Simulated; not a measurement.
# Photoelastic constants of zinc-blende BAs from strained cells, and the birefringence of a stressed (001) film

## Problem

Boron arsenide is of interest as a film because it conducts heat very well. A film on a foreign substrate is usually under stress, and stress makes a cubic crystal birefringent. In a waveguide this separates the modes polarised in the film plane from those polarised along its normal. The photoelastic constants turn a strain into such a change of index.

The optical permittivity ε∞ was computed in the local density approximation (LDA) for cells under equal biaxial strain ε∥ in a plane, with the strain ε⊥ along the normal left free to relax. "Along" and "across" refer to the normal. Starting structures of one or more of the runs came from the Crystallography Open Database.

| quantity | symbol | value | unit | origin |
| --- | --- | --- | --- | --- |
| optical permittivity at rest | ε_∞ | 9.6578 | – | computed [1] |
| in-plane stress of a (001) film, tension positive | σ_c | −1 | GPa | chosen condition |

[1] Computed: unnamed code, plane waves and PAW, LDA, linear response at the zone centre, on cells relaxed at the same level.

Strain in the (001) plane:

Rows under biaxial strain in the (001) plane: ε∞ along and across [001], and their inverses (computed: unnamed code, plane waves and PAW, LDA, linear response at the zone centre, on cells relaxed at the same level):

| ε∥ (%) | ε⊥ (%) | σ (GPa, tension +) | ε∞ along | ε∞ across | 1/ε∞ along | 1/ε∞ across |
| --- | --- | --- | --- | --- | --- | --- |
| −1.000 | 0.525 | −3.391 | 9.7876 | 9.5224 | 0.102170 | 0.105016 |
| 1.000 | −0.518 | 3.135 | 9.5482 | 9.8068 | 0.104732 | 0.101970 |

Strain in the (111) plane:

Rows under biaxial strain in the (111) plane: ε∞ along and across [111], and their inverses (computed: unnamed code, plane waves and PAW, LDA, linear response at the zone centre, on cells relaxed at the same level):

| ε∥ (%) | ε⊥ (%) | σ (GPa, tension +) | ε∞ along | ε∞ across | 1/ε∞ along | 1/ε∞ across |
| --- | --- | --- | --- | --- | --- | --- |
| −1.000 | 0.248 | −4.063 | 9.7298 | 9.5372 | 0.102777 | 0.104853 |
| 1.000 | −0.232 | 3.705 | 9.5868 | 9.8040 | 0.104310 | 0.101999 |

Uniform change of volume, kept for the test:

Volume series either side of rest (computed: unnamed code, plane waves and PAW, LDA, linear response at the zone centre, on cells relaxed at the same level):

| V/V₀ | ε∞ |
| --- | --- |
| 0.98 | 9.5862 |
| 1.02 | 9.7346 |

**(a)** Find p₁₁ and p₁₂ from the (001) cells.

**(b)** Find p₄₄ from the (111) cells.

**(c)** What birefringence does the stated film stress cause in a (001) film, and for which directions of light is it seen?

**(d)** Predict the change of 1/ε∞ with ln V from the biaxial constants alone, and test it on the volume series.

## Solution

### Two constants from the (001) cells

The photoelastic tensor links the inverse permittivity B = 1/ε∞ to the strain, to first order:

ΔB_i = p_ij ε_j

A cubic crystal has three independent constants. For a (001) layer the relation gives

ΔB⊥ = p₁₁ε⊥ + 2p₁₂ε∥

ΔB∥ = p₁₂ε⊥ + (p₁₁ + p₁₂)ε∥

The same equations hold for differences between the cells at +1 % and −1 %. Taking these differences removes the even orders in strain, apart from a small remainder because the two values of ε⊥ are not exactly opposite. For the strains and for B in these cells, and in the (111) cells below, Δ now means the +1 % cell less the −1 % cell:

Δε⊥ = (−0.518 − 0.525)/100 = −0.01043

Δε∥ = (1.000 + 1.000)/100 = 0.02000

ΔB⊥ = 0.104732 − 0.102170 = 0.00256

ΔB∥ = 0.101970 − 0.105016 = −0.00305

Subtracting the second equation from the first isolates one combination:

p₁₁ − p₁₂ = (ΔB⊥ − ΔB∥)/(Δε⊥ − Δε∥)

p₁₁ − p₁₂ = (0.00256 + 0.00305)/(−0.01043 − 0.02000) = −0.184

Putting this back into the first equation gives

p₁₂ = [ΔB⊥ − (p₁₁ − p₁₂)Δε⊥]/(Δε⊥ + 2Δε∥)

p₁₂ = [0.00256 − (−0.184)(−0.01043)]/(−0.01043 + 2 × 0.02000)

p₁₂ = 6.409×10⁻⁴/0.02957 = 0.0217

p₁₁ = −0.184 + 0.0217 = −0.162

The constants have no unit, since B and strain have none.

### The shear constant from the (111) cells

Strain along [111] contains shear in the cubic axes. With the usual engineering shear strains, the tensor relation becomes

ΔB⊥ − ΔB∥ = 2p₄₄(ε⊥ − ε∥)

The differences between the two (111) cells are

Δε⊥ − Δε∥ = (−0.4800 − 2.000)/100 = −0.02480

ΔB⊥ = 0.104310 − 0.102777 = 0.001533

ΔB∥ = 0.101999 − 0.104853 = −0.002854

so that

p₄₄ = (0.001533 + 0.002854)/(2 × (−0.02480)) = −0.0884

This strain also lets the boron and arsenic sublattices shift against each other, which symmetry forbids in the (001) cells. The atoms were relaxed at zero macroscopic field, so p₄₄ includes the effect of that shift but no electro-optic part from a piezoelectric field.

### Birefringence of the stressed film

The stress of −1 GPa is compressive. It lies within the range of the (001) cells, so the strain difference δ = ε⊥ − ε∥ can be scaled linearly from them:

δ = (−0.01043 − 0.02000)/(3.135 + 3.391) × (−1.000) = 0.00466

Here the stresses are in GPa, and their unit cancels. Since B = 1/n², a small change obeys ΔB = −2Δn/n³. With n = ε∞^(1/2), the index for polarisation along the normal less that for polarisation in the plane is

Δn = −½ n³(p₁₁ − p₁₂)δ

Δn = −½ × 9.6578^(3/2) × (−0.184) × 0.00466 = 0.0129

Compression in the plane stretches the film along its normal, and the index is higher for light polarised along the stretched direction. Light travelling in the film plane sees the full difference. Light at normal incidence sees none, because both its polarisations lie in the plane.

### Prediction for uniform strain

Under uniform strain each axis carries one third of Tr ε, and Tr ε = d ln V. Hence

dB/d ln V = (p₁₁ + 2p₁₂)/3

dB/d ln V = (−0.162 + 2 × 0.0217)/3 = −0.0395

The reference is the difference quotient of the two cells in the volume series:

(1/9.7346 − 1/9.5862)/ln(1.02/0.98) = −0.0398

| quantity | estimate | reference | unit | estimate less reference |
| --- | --- | --- | --- | --- |
| d(1/ε∞)/d ln V, against the difference of the two volumes | −0.0395 | −0.0398 (a) | – | +3.0×10⁻⁴ |

(a) Full calculation of the withheld runs, as in [1].

The two values agree. Rounding p₁₁ − p₁₂ to three decimals can by itself move the prediction by about 3×10⁻⁴, which is the whole difference.

### What the agreement says about BAs

In a cubic crystal the mean of B over the three axes can depend, to first order, only on the change of volume. The agreement therefore shows that differences between cells of opposite strain give the first-order response well at about 1 %, and that the small differences in ε∞ are consistent between the two sets of cells. A numerical error common to all the cells would not show. Single cells are not strictly linear: in the (111) plane, ε∞ across the normal rises by about 0.15 under tension but falls by only about 0.12 under compression. The test bears on p₁₁ + 2p₁₂ alone. It checks neither p₁₁ − p₁₂, which sets the birefringence, nor p₄₄, nor LDA, which underlies both sides.

The sign carries physics of its own: ε∞ rises as the crystal expands. The polarisability of a cell is proportional to (ε∞ − 1)V, so it grows faster than the volume and more than makes up for the dilution of the bonds. A likely cause, not shown here, is that longer bonds bring the bonding and antibonding states closer in energy on average. The smallest gap, which is indirect, is no guide to this: in the full calculation it widens as a compressed crystal expands towards its rest volume.

The shear response is nearly isotropic. For a given ε⊥ − ε∥, the change in B is governed by p₁₁ − p₁₂ = −0.184 in a (001) film and by 2p₄₄, about −0.18, in a (111) film. The orientation of the film thus hardly alters the birefringence per unit of strain difference, although it can alter the strain that a given stress produces.

For a real film, the main doubt lies in LDA. Its gaps are too small, which usually puts ε∞ of a covalent semiconductor too high. At fixed photoelastic constants Δn goes as ε∞^(3/2), so a small relative error in ε∞ becomes one and a half times as large in Δn. The constants carry an LDA error of their own, which may add to this or offset it.

The constants also hold only for long waves. BAs has an indirect gap with weak absorption at its edge, so the strong dispersion, and a possible change of sign, are to be expected nearer the onset of direct transitions.

Measured cost of this study's runs, whether or not they are used above (LDA, BAs, 2 atoms, cutoff 420 eV), on shared hosts:

| run | k-mesh | hardware | runs | wall time |
| --- | --- | --- | --- | --- |
| cell relaxation | 10×10×10 | 4 threads of Intel Xeon at 2.50GHz (Skylake/Cascade Lake) | 1 | 11 s |
| cell relaxation | 12×12×12 | 4 threads of Intel Xeon at 2.50GHz (Skylake/Cascade Lake) | 17 | 10 to 32 s each |
| DFPT phonons | 12×12×12 | 4 threads of Intel Xeon at 2.50GHz (Skylake/Cascade Lake) | 17 | 62 s to 4 min each |
| cell relaxation | 10×10×10 | 4 threads of Intel Xeon Platinum 8581C at 2.30GHz (Emerald Rapids) | 1 | 1.9 s |
| cell relaxation | 12×12×12 | 4 threads of Intel Xeon Platinum 8581C at 2.30GHz (Emerald Rapids) | 1 | 1.6 s |
| DFPT phonons and Raman tensors | 12×12×12 | 4 threads of Intel Xeon Platinum 8581C at 2.30GHz (Emerald Rapids) | 1 | 41 s |
| SCF | 12×12×12 | 4 threads of Intel Xeon Platinum 8581C at 2.30GHz (Emerald Rapids) | 9 | 0.5 to 0.83 s each |
| DFPT phonons | 12×12×12 | 4 threads of Intel Xeon Platinum 8581C at 2.30GHz (Emerald Rapids) | 9 | 12 to 14 s each |
